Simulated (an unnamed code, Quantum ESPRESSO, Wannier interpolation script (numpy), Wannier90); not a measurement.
# NbW: intrinsic spin Hall effect, part 2 of 3

How well does NbW turn a charge current into a spin current?

Quantum ESPRESSO and Wannier90; PBE, plane waves, spinors with spin–orbit coupling; Wannier interpolation.

So far. Step 2 (Self-consistent run): The run, held to time reversal, converged; its Fermi energy lies at 19.84 eV on this program's zero.

### 7. Check of the interpolation

Level of this step: PBE plane-wave DFT on spinors with spin-orbit coupling, PseudoDojo norm-conserving fully relativistic potentials; Wannier interpolation (Wannier90).

Before any sum the model is held against the path.

w.win reads:

```
(the same file with)
geninterp = true
```

Started as:

```console
> OMP_NUM_THREADS=1 postw90.x w > geninterp.out
```

Log:

```text
[excerpt: banners, tables of k-points and intermediate centres left out]
                                    SYSTEM
                                    ------
                              Lattice Vectors (Ang)
                    a_1     1.617429  -2.273627   0.000000
                    a_2     1.617429   2.273627   0.000000
                    a_3     0.000000   0.000000   4.598495
                   Unit Cell Volume:      33.82129  (Ang^3)
                        Reciprocal-Space Vectors (Ang^-1)
                    b_1     1.942337  -1.381754   0.000000
                    b_2     1.942337   1.381754  -0.000000
                    b_3    -0.000000   0.000000   1.366357
 *----------------------------------------------------------------------------*
 |   Site       Fractional Coordinate          Cartesian Coordinate (Ang)     |
 +----------------------------------------------------------------------------+
 | nb   1   0.00000   0.00000   0.00000   |    0.00000   0.00000   0.00000    |
 | w    1   0.50000   0.50000   0.50000   |    1.61743   0.00000   2.29925    |
 *----------------------------------------------------------------------------*
 *-------------------------------- POSTW90 -----------------------------------*
 |  Number of Wannier Functions               :                36             |
 |  Number of electrons per state             :                 1             |
 |  Scissor shift applied to conduction bands :             0.000             |
 |  Number of valence bands                   :       not defined             |
 |  Fermi energy (eV)                         :             0.000             |
 |  Output verbosity (1=low, 5=high)          :                 1             |
 |  Timing Level (1=low, 5=high)              :                 1             |
[... cut ...]
 *----------------------------------------------------------------------------*
 *------------------------Generic Band Interpolation--------------------------*
 |  Compute Properties at given k-points      :                 T             |
 |  Calculate band gradients                  :                 F             |
 |  Write data into a single file             :                 T             |
 *----------------------------------------------------------------------------*
 *---------------------------------- K-MESH ----------------------------------*
 +----------------------------------------------------------------------------+
 |                    Distance to Nearest-Neighbour Shells                    |
 |                    ------------------------------------                    |
 |          Shell             Distance (Ang^-1)          Multiplicity         |
 |          -----             -----------------          ------------         |
 +----------------------------------------------------------------------------+
 | The b-vectors are chosen automatically                                     |
 | The following shells are used:                       1,  2,  3             |
 +----------------------------------------------------------------------------+
 |                        Shell   # Nearest-Neighbours                        |
 |                        -----   --------------------                        |
 |                          1               2                                 |
 |                          2               4                                 |
 |                          3               2                                 |
 +----------------------------------------------------------------------------+
 | Completeness relation is fully satisfied [Eq. (B1), PRB 56, 12847 (1997)]  |
 +----------------------------------------------------------------------------+
 |                  b_k Vectors (Ang^-1) and Weights (Ang^2)                  |
 |                  ----------------------------------------                  |
 |            No.         b_k(x)      b_k(y)      b_k(z)        w_b           |
 |            ---        --------------------------------     --------        |
 +----------------------------------------------------------------------------+
 |                           b_k Directions (Ang^-1)                          |
 |                           -----------------------                          |
 |            No.           x           y           z                         |
 |            ---        --------------------------------                     |
 +----------------------------------------------------------------------------+
 Reading restart information from file w.chk :
 written on   at 22:17:11 ... done
 *---------------------------------------------------------------------------*
 |                      Generic Band Interpolation routines                  |
 *---------------------------------------------------------------------------*
 |                                All done.                                  |
 *---------------------------------------------------------------------------*
 *===========================================================================*
 *===========================================================================*
 All done: postw90 exiting
```

Wannier model against the run's bands. Electronic bands along the path, in eV, zero at the Fermi level; # counts the bands kept:

| point | #7 | #8 | #9 | #10 | #11 | #12 | #13 | #14 |
| --- | --- | --- | --- | --- | --- | --- | --- | --- |
| Γ | -0.21 | -0.21 | -0.16 | -0.16 | 0.12 | 0.12 | 1.71 | 1.71 |
| halfway | -1.28 | -1.27 | -0.74 | -0.74 | 0.36 | 0.38 | 1.46 | 1.46 |
| Y | -2.26 | -2.25 | 1.59 | 1.60 | 2.96 | 2.97 | 4.43 | 4.43 |
| halfway | -2.28 | -2.27 | 1.11 | 1.11 | 3.10 | 3.11 | 4.43 | 4.43 |
| C0 | -2.30 | -2.29 | 0.13 | 0.13 | 2.88 | 2.88 | 3.34 | 3.35 |
| halfway | -1.88 | -1.86 | -0.99 | -0.99 | -0.88 | -0.86 | 2.47 | 2.48 |
| Σ0 | -2.30 | -2.29 | 0.13 | 0.13 | 2.88 | 2.88 | 3.34 | 3.35 |
| halfway | -0.98 | -0.98 | -0.26 | -0.26 | -0.03 | -0.03 | 0.22 | 0.23 |
| Γ | -0.21 | -0.21 | -0.16 | -0.16 | 0.12 | 0.12 | 1.71 | 1.71 |
| halfway | -0.51 | -0.51 | -0.31 | -0.29 | 0.33 | 0.35 | 0.65 | 0.65 |
| Z | -1.00 | -1.00 | -0.90 | -0.84 | -0.57 | -0.52 | 2.14 | 2.16 |

The same for DFT:

| point | #7 | #8 | #9 | #10 | #11 | #12 | #13 | #14 |
| --- | --- | --- | --- | --- | --- | --- | --- | --- |
| Γ | -0.21 | -0.21 | -0.16 | -0.16 | 0.12 | 0.12 | 1.71 | 1.71 |
| Y | -2.25 | -2.25 | 1.77 | 1.77 | 2.98 | 2.98 | 3.81 | 3.81 |
| C0 | -2.29 | -2.29 | 0.10 | 0.10 | 2.69 | 2.69 | 3.10 | 3.10 |
| Σ0 | -2.29 | -2.29 | 0.10 | 0.10 | 2.69 | 2.69 | 3.10 | 3.10 |
| Γ | -0.21 | -0.21 | -0.16 | -0.16 | 0.12 | 0.12 | 1.71 | 1.71 |
| Z | -1.00 | -1.00 | -0.93 | -0.93 | -0.47 | -0.47 | 2.11 | 2.11 |

Read from the output:

| Quantity | Value |
| --- | --- |
| miss along the path near the Fermi energy, r.m.s. | 0.0298 eV |
| miss along the path near the Fermi energy, largest | 0.1372 eV |

### 8. Sums over the zone

The spin Berry curvature peaks sharply where spin–orbit coupling splits states near the Fermi energy, so the sum is repeated on finer meshes, and a temperature smooths the occupation step.

A script takes Wannier90's subspace and gauge as they are, with no iterations of its own, and reads the exact spin matrices. Pairs of states closer than 0.02 eV are damped in the spin and orbital sums (the key broadening serves the optics alone). Meshes are rounded to multiples of the Wannier mesh, and the results are averaged over the point group, which imposes its zeros and equalities. The key l_leaves_out drops the listed p shells from the orbital operator. 

berry.in reads:

```
seed = w
model = wannier90
reduce_mesh = true
fermi_energy = 19.83975
temperature = 100
threads = 2
electrons = 11
meshes = 20 20 12  40 40 24  60 60 36
outer_window = 12.05 60.29
frozen_window = 12.05 22.84
l_leaves_out = 2 5  # p shells of the metals
broadening = 0.1
```

Started as:

```console
> python berry.py berry.in
```

Log:

```text
Wannier interpolation of Berry-phase quantities

 bands 74, functions 36, k-points 75 (5 5 3), neighbours 8
 states in the outer window: 68 to 72; frozen: 10 to 18
 subspace: Omega_I = 34.0138 A^2 [...]; least singular value of the projections 3.81e-02; [...]; share on the trial orbitals 0.9568
 total spread 40.3507 A^2
   n      centre (A)                     spread (A^2)
   1   -0.8925    0.0000   -0.0001     1.1848
   2    0.0001   -0.7489   -0.6009     1.1048
   3    0.0000    0.7485    0.6007     1.1038
   4    0.0001    0.7495    0.6009     1.1067
   5    0.8926    0.0000    0.0001     1.1857
   6    0.8923    0.0000   -0.0001     1.1888
[...]
sums are averaged over 16 operations of the point group (8 with time reversal)
 Fermi level of the model for 11 electrons at 100 K: 19.8253 eV (-14 meV from the typed one)
 model ready after 9 s

 anomalous Hall conductivity at the Fermi level (S/cm)
   mesh            T = 0: yz          zx          xy    |  T: yz          zx          xy       seconds   points summed
   20   20   12          0.0         0.0         0.0  |         0.0         0.0         0.0       7.0      4800
   40   40   24          0.0         0.0         0.0  |         0.0         0.0         0.0      11.6      7875
   60   60   36          0.0         0.0         0.0  |         0.0         0.0         0.0      32.8     22575
 mesh 20 20 12: spin Hall z:xy x:yz y:zx    -639.1    -607.3    -674.9; orbital    4475.0    4481.7    4432.4; Nernst   0.000   0.000   0.000
 mesh 40 40 24: spin Hall z:xy x:yz y:zx    -627.5    -583.3    -707.1; orbital    4522.9    4454.1    4441.7; Nernst   0.000   0.000   0.000
 mesh 60 60 36: spin Hall z:xy x:yz y:zx    -605.5    -558.2    -706.8; orbital    4525.9    4472.3    4438.4; Nernst   0.000   0.000   0.000
 largest part removed by the averaging on the shifted mesh 20 20 12 (noise of model and mesh): ahc 9, shc 52, ohc 35

 at the Fermi level, T = 100 K: states below 11.001, density of states 1.148 /eV a cell
[...]
plasma energies xx yy zz (eV):    7.838    7.976    7.643
[...]
spin Hall conductivity ((hbar/e) S/cm); rows current, columns field
   x         0.0        0.0        0.0
             0.0        0.0     -558.2
             0.0      607.7        0.0
   y         0.0        0.0      801.2
             0.0        0.0        0.0
          -706.8        0.0        0.0
   z         0.0     -605.5        0.0
           718.7        0.0        0.0
             0.0        0.0        0.0
 orbital (atom-centred) Hall conductivity ((hbar/e) S/cm); rows current, columns field
   x         0.0        0.0        0.0
             0.0        0.0     4472.3
             0.0    -4572.7        0.0
   y         0.0        0.0    -4121.1
             0.0        0.0        0.0
          4438.4        0.0        0.0
   z         0.0     4525.9        0.0
         -4496.9        0.0        0.0
             0.0        0.0        0.0
[...]
done after 60 s
```

Run time: 61 s. Hardware: 2 threads; peak memory 0.45 GiB.

The model follows the run's bands within 1.5 eV of the Fermi energy to 30 meV r.m.s. and 137 meV at worst, inside the 50 and 400 meV that were set as limits.

On the meshes from coarse to fine the spin Hall component z:xy at 100 K reads -639, -628 and -606 (hbar/e) S/cm. The last step changes it by about 4 %, in the same direction as the step before and not much less, so it is still drifting.

T = 100 K, mesh [60, 60, 36]. The spin Hall conductivity by shift of the Fermi energy, zero at the neutral filling; values in (hbar/e) S/cm:

| shift of the Fermi energy (eV) | z:xy | x:yz | y:zx |
| --- | --- | --- | --- |
| -1.50 | -792 | -298 | -407 |
| -1.40 | -970 | -379 | -517 |
| -1.30 | -920 | -532 | -574 |
| -1.20 | -980 | -590 | -744 |
| -1.10 | -1125 | -854 | -1238 |
| -1.00 | -447 | -604 | -628 |
| -0.90 | -151 | -532 | -3.3 |
| -0.80 | -140 | -542 | 85.3 |
| -0.65 | -353 | -580 | 168 |
| -0.55 | -471 | -496 | 145 |
| -0.45 | -361 | -212 | 31 |
| -0.35 | -278 | -73.7 | -127 |
| -0.25 | -314 | -164 | -271 |
| -0.15 | -454 | -405 | -502 |
| -0.05 | -478 | -515 | -680 |
| 0.00 | -606 | -558 | -707 |
| 0.05 | -698 | -591 | -776 |
| 0.15 | -775 | -678 | -911 |
| 0.25 | -754 | -687 | -907 |
| 0.35 | -563 | -600 | -819 |
| 0.45 | -557 | -404 | -609 |
| 0.55 | -525 | -172 | -416 |
| 0.65 | -568 | -364 | -588 |
| 0.80 | -537 | -406 | -694 |
| 0.90 | -488 | -400 | -731 |
| 1.00 | -438 | -398 | -798 |
| 1.10 | -358 | -467 | -757 |
| 1.20 | -290 | -450 | -662 |
| 1.30 | -79.1 | -356 | -645 |
| 1.40 | 246 | -258 | -585 |
| 1.50 | 158 | -199 | -538 |

The orbital current is built from atom-centred L of d and f shells and p of p-block atoms; its size, and at times its sign, hang on that choice and on the model.

T = 100 K, mesh [60, 60, 36]. Table of orbital Hall conductivity by shift of the Fermi energy, zero at the neutral filling; values in (hbar/e) S/cm:

| shift of the Fermi energy (eV) | z:xy | x:yz | y:zx |
| --- | --- | --- | --- |
| -1.50 | 3979 | 2754 | 3632 |
| -1.40 | 4235 | 2758 | 4034 |
| -1.30 | 4378 | 2969 | 4397 |
| -1.20 | 4536 | 3103 | 4697 |
| -1.10 | 4223 | 2975 | 4533 |
| -1.00 | 3863 | 3064 | 4455 |
| -0.90 | 3738 | 3013 | 4321 |
| -0.80 | 3836 | 3118 | 3946 |
| -0.65 | 4207 | 3391 | 3574 |
| -0.55 | 4105 | 4062 | 3628 |
| -0.45 | 4190 | 4522 | 3767 |
| -0.35 | 4447 | 4722 | 4060 |
| -0.25 | 4645 | 4812 | 4225 |
| -0.15 | 4552 | 4775 | 4358 |
| -0.05 | 4461 | 4522 | 4428 |
| 0.00 | 4526 | 4472 | 4438 |
| 0.05 | 4518 | 4451 | 4458 |
| 0.15 | 4519 | 4444 | 4498 |
| 0.25 | 4559 | 4455 | 4545 |
| 0.35 | 4602 | 4462 | 4610 |
| 0.45 | 4638 | 4425 | 4647 |
| 0.55 | 4681 | 4450 | 4665 |
| 0.65 | 4623 | 4532 | 4685 |
| 0.80 | 4590 | 4624 | 4542 |
| 0.90 | 4547 | 4609 | 4585 |
| 1.00 | 4486 | 4593 | 4743 |
| 1.10 | 4420 | 4549 | 4862 |
| 1.20 | 4369 | 4465 | 4929 |
| 1.30 | 4351 | 4388 | 4937 |
| 1.40 | 4283 | 4306 | 4782 |
| 1.50 | 4216 | 4206 | 4666 |

Lorentzian half width 0.1 eV; sound only where both levels lie in the frozen window. Table of interband conductivity by photon energy:

| photon energy (eV) | Re xx (S/cm) | Re yy (S/cm) | Re zz (S/cm) |
| --- | --- | --- | --- |
| 0.000 | 870 | 1034 | 1161 |
| 0.200 | 1344 | 1590 | 2004 |
| 0.400 | 2402 | 2942 | 3480 |
| 0.600 | 2936 | 3831 | 4016 |
| 0.800 | 3576 | 4109 | 4278 |
| 1.000 | 4008 | 4138 | 4124 |
| 1.200 | 4290 | 4469 | 4128 |
| 1.400 | 5180 | 5296 | 4846 |
| 1.600 | 5871 | 6132 | 5493 |
| 1.800 | 6248 | 6656 | 5932 |
| 2.000 | 6556 | 7004 | 6463 |
| 2.200 | 6951 | 7379 | 7142 |
| 2.400 | 7452 | 7538 | 7362 |
| 2.600 | 7907 | 7763 | 7677 |
| 2.800 | 8189 | 8056 | 7589 |
| 3.000 | 8238 | 8260 | 7391 |
| 3.200 | 7808 | 8129 | 7103 |
| 3.400 | 7596 | 7686 | 7050 |
| 3.600 | 7414 | 7277 | 7020 |
| 3.800 | 7659 | 7205 | 7302 |
| 4.000 | 8156 | 7626 | 7916 |
| 4.200 | 9394 | 8700 | 9045 |
| 4.400 | 11043 | 10052 | 10497 |
| 4.600 | 12572 | 11526 | 11978 |
| 4.800 | 14454 | 13064 | 13382 |
| 5.000 | 14989 | 14354 | 15132 |
| 5.200 | 13899 | 13458 | 14060 |
| 5.400 | 12446 | 12801 | 12173 |
| 5.600 | 10978 | 12521 | 10696 |
| 5.800 | 9121 | 10620 | 8859 |
| 6.000 | 7381 | 8577 | 7268 |

(Continued in part 3 of 3.)

[Logs and program files are shortened in this print: banners, set-up blocks, solver, clock and traceback lines can be left out without a mark of their own.]

[Logs are printed without paths, hosts, clocks, repeated set-up lines and the standing remarks that a program may print on its own settings, such as how far it seeks lower states.]

[Hosts, paths, dates, database ids (printed as entryN), source tags and the programs' standing remarks are cut or masked in the printed files.]

[Where a cell is said to come from a database of computed structures, the database is the Materials Project.]

[Lattice constants of own cells that a recipe calls measured were typed without a cited source.]

[This study's Quantum ESPRESSO runs used version 7.5.]
